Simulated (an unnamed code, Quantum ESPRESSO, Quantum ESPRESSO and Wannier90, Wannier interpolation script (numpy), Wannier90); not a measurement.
**TiAu: anomalous Hall and Nernst conductivities from Wannier functions**

Wanted: a Wannier model of TiAu with spin–orbit coupling, checked against the run, and its Hall response.

Main program and level: Quantum ESPRESSO and Wannier90; PBEsol, plane waves, spinors with spin–orbit coupling; Wannier interpolation.

**1. The structure**

Symmetry: Pm-3m, No. 221, cubic system. Conventional cell: a = 3.254 Å, b = 3.254 Å, c = 3.254 Å, α = 90.00°, β = 90.00°, γ = 90.00°. Ti has 8 Au at 2.82 Å nearest. Au has 8 Ti at 2.82 Å nearest. Farther neighbours are not listed.

The cell is taken from the Crystallography Open Database. 

**2. SCF on spinors**

Anomalous and spin Hall currents need spin–orbit coupling here, so the states are spinors from the start. The run fixes the density and the energy scale for the windows of the Wannier step. With the coupling on, the direction of the moments lowers the symmetry and decides which components may be finite.

Starting order: parallel moments, majority spin along (0.00, 0.00, 1.00).

The input, scf.in:

```
&control
  calculation = 'scf', prefix = 'w', outdir = './tmp', pseudo_dir = './pseudo'
/
&system
  ibrav = 0, nat = 2, ntyp = 2
  ecutwfc = 71
  occupations = 'smearing', smearing = 'fd', degauss = 0.003675
  nbnd = 55
  noncolin = .true., lspinorb = .true.
  starting_magnetization(1) = 0.125, angle1(1) = 0.0000, angle2(1) = 0.0000
/
&electrons
  conv_thr = 1e-09, mixing_beta = 0.1, mixing_mode = 'TF', electron_maxstep = 100
/
CELL_PARAMETERS angstrom
 3.25400000 0.00000000 0.00000000
 0.00000000 3.25400000 0.00000000
 0.00000000 0.00000000 3.25400000
ATOMIC_SPECIES
 Ti 1.0 Ti.upf
 Au 1.0 Au.upf
ATOMIC_POSITIONS crystal
 Ti 0.50000000 0.50000000 0.50000000
 Au 0.00000000 0.00000000 0.00000000
K_POINTS automatic
 7 7 7 0 0 0
```

On the command line:

```bash
$ OMP_NUM_THREADS=1 mpirun -n 2 pw.x -nk 2 -in scf.in > scf.out
```

Log:

```text
[excerpt: banner, timings and solver notes left out]
Program PWSCF v.7.5 starts
     bravais-lattice index     =            0
     lattice parameter (alat)  =       6.1492  a.u.
     unit-cell volume          =     232.5141 (a.u.)^3
     number of atoms/cell      =            2
     number of atomic types    =            2
     number of electrons       =        31.00
     number of Kohn-Sham states=           55
     kinetic-energy cutoff     =      71.0000  Ry
     charge density cutoff     =     284.0000  Ry
     scf convergence threshold =      1.0E-09
     mixing beta               =       0.1000
     number of iterations used =            8  TF        mixing
     Exchange-correlation= PBESOL
                           (   1   4  10   8   0   0   0)
     Noncollinear calculation with spin-orbit
     celldm(1)=   6.149169  celldm(2)=   0.000000  celldm(3)=   0.000000
     celldm(4)=   0.000000  celldm(5)=   0.000000  celldm(6)=   0.000000
     crystal axes: (cart. coord. in units of alat)
               a(1) = (   1.000000   0.000000   0.000000 )
               a(2) = (   0.000000   1.000000   0.000000 )
               a(3) = (   0.000000   0.000000   1.000000 )
     reciprocal axes: (cart. coord. in units 2 pi/alat)
               b(1) = (  1.000000  0.000000  0.000000 )
               b(2) = (  0.000000  1.000000  0.000000 )
               b(3) = (  0.000000  0.000000  1.000000 )
     PseudoPot. # 1 for Ti read from file:
     ./pseudo/Ti.upf
     Pseudo is Norm-conserving + core correction, Zval = 12.0
     Generated using ONCVPSP code by D. R. Hamann
     PseudoPot. # 2 for Au read from file:
     ./pseudo/Au.upf
     Pseudo is Norm-conserving + core correction, Zval = 19.0
     Generated using ONCVPSP code by D. R. Hamann
     atomic species   valence    mass     pseudopotential
     Ti               12.00     1.00000     Ti( 1.00)
     Au               19.00     1.00000     Au( 1.00)
     16 Sym. Ops., with inversion, found
   Cartesian axes
     site n.     atom                  positions (alat units)
         1        Ti     tau(   1) = (   0.5000000   0.5000000   0.5000000  )
         2        Au     tau(   2) = (   0.0000000   0.0000000   0.0000000  )
     number of k points=    40  Fermi-Dirac smearing, width (Ry)=  0.0037
                       cart. coord. in units 2pi/alat
        k(    1) = (   0.0000000   0.0000000   0.0000000), wk =   0.0029155
        k(    2) = (   0.0000000   0.0000000   0.1428571), wk =   0.0058309
[... cut ...]
    13.7266  13.8381  14.6184  14.8095  16.2144  16.5254  16.6342  17.0003
    17.7578  18.6798  18.8572  19.5059  19.7633  20.0113  20.1610  20.7390
    22.1785  22.5585  24.8214  25.3695  27.8629  28.0871  29.2505  29.5371
    30.0553  30.2675  31.4201  31.8727  37.2562  37.4722  37.5836
          k = 0.2857 0.4286 0.2857 (  2363 PWs)   bands (ev):
   -88.8983 -88.8441 -52.5552 -52.5361 -40.2382 -39.4709 -35.9717 -35.9457
   -35.9240 -35.9091 -16.9463 -16.7581 -16.4233 -15.9427 -15.7555 -15.6448
    11.0094  11.0919  11.2681  11.3172  12.2099  12.2541  12.5420  12.6849
    12.8348  12.9015  14.0821  14.2710  15.9250  16.2778  16.7425  17.1598
    17.9385  18.6190  18.9035  19.5245  19.8601  20.3685  21.1789  21.6958
    22.9891  23.2572  25.0804  25.4262  26.7053  27.0018  27.3072  27.6742
    29.8335  30.2106  31.6519  32.0796  36.8755  37.1386  37.5677
          k = 0.4286 0.4286 0.2857 (  2346 PWs)   bands (ev):
   -88.8981 -88.8439 -52.5561 -52.5370 -40.2344 -39.4671 -35.9774 -35.9466
   -35.9256 -35.9156 -16.9615 -16.7586 -16.4430 -15.9550 -15.7539 -15.6651
    10.9487  11.0373  11.1768  11.2364  12.1128  12.1711  12.6139  12.7368
    13.7295  13.8496  14.4682  14.7040  15.8120  16.0591  16.2496  16.5399
    18.3048  18.8584  19.2873  19.8830  20.7274  21.1767  21.5160  21.7633
    21.9563  22.3406  24.7944  25.2870  25.6747  25.9332  27.6484  27.8310
    28.1764  28.3716  29.6176  30.0698  38.4798  38.7467  38.8437
     the Fermi energy is    17.2601 ev
!    total energy              =    -413.96089553 Ry
     estimated scf accuracy    <          2.7E-10 Ry
     smearing contrib. (-TS)   =      -0.00145386 Ry
     internal energy E=F+TS    =    -413.95944167 Ry
     The total energy is F=E-TS. E is the sum of the following terms:
     one-electron contribution =    -134.30873549 Ry
     hartree contribution      =      80.44901938 Ry
     xc contribution           =     -67.61823983 Ry
     ewald contribution        =    -292.48148574 Ry
     total magnetization       =     0.00     0.00     1.09 Bohr mag/cell
     absolute magnetization    =     1.10 Bohr mag/cell
     convergence has been achieved in  16 iterations
     XML data file, charge density, pseudopotentials, collected wavefunctions
     Called by init_run:
     Called by electrons:
     Called by c_bands:
     Called by *egterg:
     Called by h_psi:
                                        0.00s GPU  (    1119 calls)
     General routines
     Parallel routines
=------------------------------------------------------------------------------=
   JOB DONE.
=------------------------------------------------------------------------------=
=------------------------------------------------------------------------------=
   JOB DONE.
=------------------------------------------------------------------------------=
```

Wall time 2.3 min (2 MPI ranks of Arm Neoverse V1, shared host).

This step gave:

```
Fermi energy           : 17.26 eV
magnetization          : 0, 0, 1.09 μB
absolute magnetization : 1.1 μB
```

Spin moment in the sphere by atom:

| atom | x (μB) | y (μB) | z (μB) | size |
| --- | --- | --- | --- | --- |
| Ti1 | 0.000 | 0.000 | 0.778 | 0.778 |
| Au2 | 0.000 | 0.000 | 0.099 | 0.099 |

The run ends ferromagnetic, in the typed pattern.

**3. Reference path**

A path that lies mostly off the mesh serves as the test of the interpolation.

The input, bands.in:

```
&control
  calculation = 'bands', prefix = 'w', outdir = './tmp', pseudo_dir = './pseudo', verbosity = 'low'
/
&system
  ibrav = 0, nat = 2, ntyp = 2
  ecutwfc = 71
  occupations = 'smearing', smearing = 'fd', degauss = 0.003675
  nbnd = 55
  noncolin = .true., lspinorb = .true.
  starting_magnetization(1) = 0.125, angle1(1) = 0.0000, angle2(1) = 0.0000
/
&electrons
  conv_thr = 1e-09, mixing_beta = 0.1, mixing_mode = 'TF', electron_maxstep = 100, diago_full_acc = .true.
/
CELL_PARAMETERS angstrom
 3.25400000 0.00000000 0.00000000
 0.00000000 3.25400000 0.00000000
 0.00000000 0.00000000 3.25400000
ATOMIC_SPECIES
 Ti 1.0 Ti.upf
 Au 1.0 Au.upf
ATOMIC_POSITIONS crystal
 Ti 0.50000000 0.50000000 0.50000000
 Au 0.00000000 0.00000000 0.00000000
K_POINTS crystal_b
6
 0.00000000 0.00000000 0.00000000 10
 0.00000000 0.50000000 0.00000000 10
 0.50000000 0.50000000 0.00000000 10
 0.00000000 0.00000000 0.00000000 10
 0.50000000 0.50000000 0.50000000 10
 0.00000000 0.50000000 0.00000000 10
```

On the command line:

```bash
$ OMP_NUM_THREADS=1 mpirun -n 2 pw.x -nk 2 -in bands.in > bands.out
```

Log:

```text
[excerpt: banner, timings and solver notes left out]
[banner, memory and clock lines left out]
     bravais-lattice index     =            0
     lattice parameter (alat)  =       6.1492  a.u.
     unit-cell volume          =     232.5141 (a.u.)^3
     number of atoms/cell      =            2
     number of atomic types    =            2
     number of electrons       =        31.00
     number of Kohn-Sham states=           55
     kinetic-energy cutoff     =      71.0000  Ry
     charge density cutoff     =     284.0000  Ry
     Exchange-correlation= PBESOL
[...]
The potential is recalculated from file :
     ./tmp/w.save/charge-density
     Starting wfcs are   40 randomized atomic wfcs +   15 random wfcs
     Band Structure Calculation
MPI_ABORT was invoked on rank 1 in communicator MPI_COMM_WORLD
  Errorcode: 208
NOTE: invoking MPI_ABORT causes Open MPI to kill all MPI processes.
You may or may not see output from other processes, depending on
exactly when Open MPI kills them.
"abort". This may have caused other processes in the application to be
terminated by signals sent by prterun (as reported here).
"abort". This may have caused other processes in the application to be
terminated by signals sent by prterun (as reported here).
```

The job ended after 16 s (2 MPI ranks).

The run ended with an error.

**4. Non-self-consistent run**

This interface needs every point of a uniform mesh, without symmetry, and many empty states for the outer window.

The input, nscf.in:

```
&control
  calculation = 'nscf', prefix = 'w', outdir = './tmp', pseudo_dir = './pseudo', verbosity = 'low'
/
&system
  ibrav = 0, nat = 2, ntyp = 2
  ecutwfc = 71
  occupations = 'smearing', smearing = 'fd', degauss = 0.003675
  nbnd = 90
  noncolin = .true., lspinorb = .true.
  starting_magnetization(1) = 0.125, angle1(1) = 0.0000, angle2(1) = 0.0000
  nosym = .true., noinv = .true.
/
&electrons
  conv_thr = 1e-09, mixing_beta = 0.1, mixing_mode = 'TF', electron_maxstep = 100, diago_full_acc = .true.
/
CELL_PARAMETERS angstrom
 3.25400000 0.00000000 0.00000000
 0.00000000 3.25400000 0.00000000
 0.00000000 0.00000000 3.25400000
ATOMIC_SPECIES
 Ti 1.0 Ti.upf
 Au 1.0 Au.upf
ATOMIC_POSITIONS crystal
 Ti 0.50000000 0.50000000 0.50000000
 Au 0.00000000 0.00000000 0.00000000
K_POINTS crystal
64
 0.0000000000 0.0000000000 0.0000000000 0.01562500
 0.0000000000 0.0000000000 0.2500000000 0.01562500
 0.0000000000 0.0000000000 0.5000000000 0.01562500
 ... (the rest of the uniform mesh)
```

On the command line:

```bash
$ OMP_NUM_THREADS=1 mpirun -n 2 pw.x -nk 2 -in nscf.in > nscf.out
```

Log:

```text
[excerpt: banner, timings and solver notes left out]
[banner, memory and clock lines left out]
     bravais-lattice index     =            0
     lattice parameter (alat)  =       6.1492  a.u.
     unit-cell volume          =     232.5141 (a.u.)^3
     number of atoms/cell      =            2
     number of atomic types    =            2
     number of electrons       =        31.00
     number of Kohn-Sham states=           90
     kinetic-energy cutoff     =      71.0000  Ry
     charge density cutoff     =     284.0000  Ry
[...]
36.1252  36.3893  40.8354  41.1663  42.5907  42.6149  42.9366  42.9564
    43.3352  43.4815  43.8878  44.0553  44.4469  44.6590  46.0665  46.5041
    49.0244  49.0739  49.4036  49.4463  52.9870  53.1419  53.5784  53.7528
    54.8173  54.8937  55.3152  55.3641  55.9656  56.2115  57.0879  57.4421
    58.3066  58.4391
     the Fermi energy is    17.2850 ev
     (compare with:    17.2601 eV, computed in scf)
     XML data file, pseudopotentials, collected wavefunctions
                                        0.00s GPU  (    1205 calls)
                                        0.00s GPU  (    1205 calls)
```

The job ended after 3.4 min (2 MPI ranks; 6.8 min of CPU time).

**5. Overlaps, projections and spin matrices**

Overlaps between neighbouring points give spreads and the position operator; the spin matrices serve the spin current.

The input, pw2wan.in:

```
&inputpp
  outdir = './tmp', prefix = 'w', seedname = 'w'
  write_mmn = .true., write_amn = .true., write_spn = .true., spn_formatted = .true.
/
```

On the command line:

```bash
$ OMP_NUM_THREADS=1 mpirun -n 2 pw2wannier90.x -in pw2wan.in > pw2wannier90.out
```

Log:

```text
[excerpt: banner, timings and solver notes left out]
[banner, memory and clock lines left out]
     Reading nscf_save data
     ./tmp/w.save/
     IMPORTANT: XC functional enforced from input :
     Exchange-correlation= PBESOL
                           (   1   4  10   8   0   0   0)
     Any further DFT definition will be discarded
     Please, verify this is what you really want
     Reading collected, re-writing distributed wavefunctions
      Spin CASE ( non-collinear )
  Wannier mode is: standalone
  -----------------
  *** Reading nnkp
  -----------------
[...]
0.500000    0.500000    0.500000  1  1  1    1.000000
[... cut ...]
  *** Compute  A projections
  Number of local k points =       64
  AMN calculated
  ---------------
  *** Compute  M
  ---------------
  Number of local k points =       64
  MMN calculated
  ------------------
  *** Compute  Spin
  ------------------
  Number of local k points =       64
  SPIN calculated
  *** Orbital terms are not computed
  *** SHC terms are not computed
  ----------------
  *** Write bands
  ----------------
  *** Plot info is not printed
  *** Parity info is not printed
  ------------
  *** Stop pp
  ------------
     Internal routines:
     Internal routines:
```

Wall time 43 s (2 MPI ranks); 86 s of CPU time.

**6. Wannier90**

The subspace is chosen for smoothness across the zone with the frozen states kept; with no localisation steps the functions are the projections of the trial orbitals on that subspace.

The input, w.win:

```
num_wann = 36
num_bands = 74
exclude_bands = 1-16
dis_win_max = 55.47
dis_froz_max = 20.26
dis_num_iter = 100
dis_conv_tol = 1e-7
dis_mix_ratio = 0.8
num_iter = 0
conv_tol = 1e-6
conv_window = 4
num_print_cycles = 50
guiding_centres = true
spinors = true
spn_formatted = true
write_u_matrices = true
begin projections
f=0.500000,0.500000,0.500000:s;p;d
f=0.000000,0.000000,0.000000:s;p;d
end projections
begin unit_cell_cart
ang
 3.25400000 0.00000000 0.00000000
 0.00000000 3.25400000 0.00000000
 0.00000000 0.00000000 3.25400000
end unit_cell_cart
begin atoms_frac
Ti 0.50000000 0.50000000 0.50000000
Au 0.00000000 0.00000000 0.00000000
end atoms_frac
mp_grid = 4 4 4
begin kpoints
 0.0000000000 0.0000000000 0.0000000000
 0.0000000000 0.0000000000 0.2500000000
 0.0000000000 0.0000000000 0.5000000000
 ... (the rest of the uniform mesh)
end kpoints
```

On the command line:

```bash
$ OMP_NUM_THREADS=1 mpirun -n 2 wannier90.x w > wannier90.out
```

Log:

```text
[excerpt: banners, tables of k-points and intermediate centres left out]
                                    SYSTEM
                                    ------
                              Lattice Vectors (Ang)
                    a_1     3.254000   0.000000   0.000000
                    a_2     0.000000   3.254000   0.000000
                    a_3     0.000000   0.000000   3.254000
                   Unit Cell Volume:      34.45503  (Ang^3)
                        Reciprocal-Space Vectors (Ang^-1)
                    b_1     1.930911   0.000000   0.000000
                    b_2     0.000000   1.930911   0.000000
                    b_3     0.000000   0.000000   1.930911
 *----------------------------------------------------------------------------*
 |   Site       Fractional Coordinate          Cartesian Coordinate (Ang)     |
 +----------------------------------------------------------------------------+
 | ti   1   0.50000   0.50000   0.50000   |    1.62700   1.62700   1.62700    |
 | au   1   0.00000   0.00000   0.00000   |    0.00000   0.00000   0.00000    |
 *----------------------------------------------------------------------------*
                                ------------
                                K-POINT GRID
                                ------------
             Grid size =  4 x  4 x  4      Total points =   64
 *---------------------------------- MAIN ------------------------------------*
 |  Number of Wannier Functions               :                36             |
 |  Number of Objective Wannier Functions     :                36             |
 |  Number of input Bloch states              :                74             |
[... cut ...]
  WF centre and spread    4  (  1.627000,  1.627000,  1.627000 )     2.09539593
  WF centre and spread    5  (  1.627000,  1.627000,  1.627000 )     2.06913947
  WF centre and spread    6  (  1.627000,  1.627000,  1.627000 )     2.09492999
  WF centre and spread    7  (  1.627000,  1.627000,  1.627000 )     2.06913947
  WF centre and spread    8  (  1.627000,  1.627000,  1.627000 )     2.09492999
  WF centre and spread    9  (  1.627000,  1.627000,  1.627000 )     0.83616909
  WF centre and spread   10  (  1.627000,  1.627000,  1.627000 )     0.87174604
  WF centre and spread   11  (  1.627000,  1.627000,  1.627000 )     0.76265051
  WF centre and spread   12  (  1.627000,  1.627000,  1.627000 )     0.77423903
  WF centre and spread   13  (  1.627000,  1.627000,  1.627000 )     0.76265051
  WF centre and spread   14  (  1.627000,  1.627000,  1.627000 )     0.77423903
  WF centre and spread   15  (  1.627000,  1.627000,  1.627000 )     0.83617130
  WF centre and spread   16  (  1.627000,  1.627000,  1.627000 )     0.87182002
  WF centre and spread   17  (  1.627000,  1.627000,  1.627000 )     0.76245542
  WF centre and spread   18  (  1.627000,  1.627000,  1.627000 )     0.77383811
  WF centre and spread   19  ( -0.000000, -0.000000,  0.000000 )     1.78068328
  WF centre and spread   20  (  0.000000,  0.000000,  0.000000 )     1.76962685
  WF centre and spread   21  ( -0.000000,  0.000000, -0.000000 )     1.88976604
  WF centre and spread   22  (  0.000000, -0.000000, -0.000000 )     1.88627280
  WF centre and spread   23  (  0.000000, -0.000000, -0.000000 )     1.89049172
  WF centre and spread   24  ( -0.000000, -0.000000, -0.000000 )     1.88539004
  WF centre and spread   25  ( -0.000000,  0.000000,  0.000000 )     1.89049172
  WF centre and spread   26  (  0.000000,  0.000000, -0.000000 )     1.88539004
  WF centre and spread   27  (  0.000000,  0.000000,  0.000000 )     0.80022922
  WF centre and spread   28  ( -0.000000,  0.000000,  0.000000 )     0.79930061
  WF centre and spread   29  ( -0.000000, -0.000000, -0.000000 )     0.77733945
  WF centre and spread   30  (  0.000000,  0.000000, -0.000000 )     0.77526006
  WF centre and spread   31  ( -0.000000, -0.000000,  0.000000 )     0.77733945
  WF centre and spread   32  (  0.000000, -0.000000, -0.000000 )     0.77526006
  WF centre and spread   33  ( -0.000000, -0.000000, -0.000000 )     0.80022476
  WF centre and spread   34  (  0.000000, -0.000000, -0.000000 )     0.79926027
  WF centre and spread   35  ( -0.000000,  0.000000, -0.000000 )     0.77731256
  WF centre and spread   36  (  0.000000, -0.000000, -0.000000 )     0.77520747
  Sum of centres and spreads ( 29.286000, 29.286000, 29.286000 )    47.44903659
         Spreads (Ang^2)       Omega I      =    27.669925881
        ================       Omega D      =     0.000298761
                               Omega OD     =    19.778811953
    Final Spread (Ang^2)       Omega Total  =    47.449036595
 Writing checkpoint file w.chk... done
 *---------------------------------------------------------------------------*
 |                               PLOTTING                                    |
 *---------------------------------------------------------------------------*
 *===========================================================================*
 *===========================================================================*
 All done: wannier90 exiting
```

Read from the output:

```
gauge-invariant spread : 27.67 Å²
diagonal spread        : 2.99e-4 Å²
off-diagonal spread    : 19.78 Å²
total spread           : 47.45 Å²
```

(Continued in part 2 of 2.)

[Logs and program files are shortened in this print: banners, set-up blocks, solver, clock and traceback lines can be left out without a mark of their own.]

[Logs are printed without paths, hosts, clocks, repeated set-up lines and the standing remarks that a program may print on its own settings, such as how far it seeks lower states.]

[Hosts, paths, dates, database ids (printed as entryN), source tags and the programs' standing remarks are cut or masked in the printed files.]

[Where a cell is said to come from a database of computed structures, the database is the Materials Project.]

[Lattice constants of own cells that a recipe calls measured were typed without a cited source.]
